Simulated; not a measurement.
Computed results, one entry a study.

### Te2Pd (model structure) sheet: optical absorption

The cell holds 3 atoms: 2 Te and 1 Pd. Its edges and angles: a = 4.028 Å, b = 4.028 Å, c = 17.760 Å, α = 90.0°, β = 90.0°, γ = 120.0°. All Pt replaced by Pd in a single layer of Te2Pt. Vacuum lies along c.

| Property | Result |
| --- | --- |
| method | DFT, PBE, plane-wave PAW, default files, scalar-relativistic, independent-particle optical response without local fields (and 2 further levels or steps) |
| program | unnamed code |
| settings of one run | response mesh 15×15×1, line width 0.1 eV, cutoff 420 eV, Gaussian occupations, smearing width 0.02 eV, geometry relaxed |
| cost | 3 runs, 64 s in all on 4 threads of AMD EPYC 7R43, shared host (the runs of this entry) |
| notes | Values taken over the cell’s volume include its vacuum. Excitons and phonon-assisted transitions are missing, and so are local fields; PBE gaps are as a rule too small, which pulls the onset down and the polarisability up. Spin-orbit coupling is left out although heavy atoms are present. |
| gap on the path | 0.255 eV |
| least direct gap on the path | 0.553 eV |
| static polarisability along x | 22.9 Å |
| onset (0.5 % absorbance, or the direct gap if higher) | 0.553 eV |
| strongest absorbance peak | 1.03 eV |
| peak absorbance | 17.8 % |

At this level (PBE, independent particles) the Te2Pd sheet has a static in-plane polarisability of 22.90 Å and absorbs 11.7 % of green light at normal incidence. The gap is indirect (0.26 eV), so absorption without phonons can begin only at the direct gap of 0.55 eV.

[Hosts, paths, dates, database ids (printed as entryN), source tags and the programs' standing remarks are cut or masked in the printed files.]
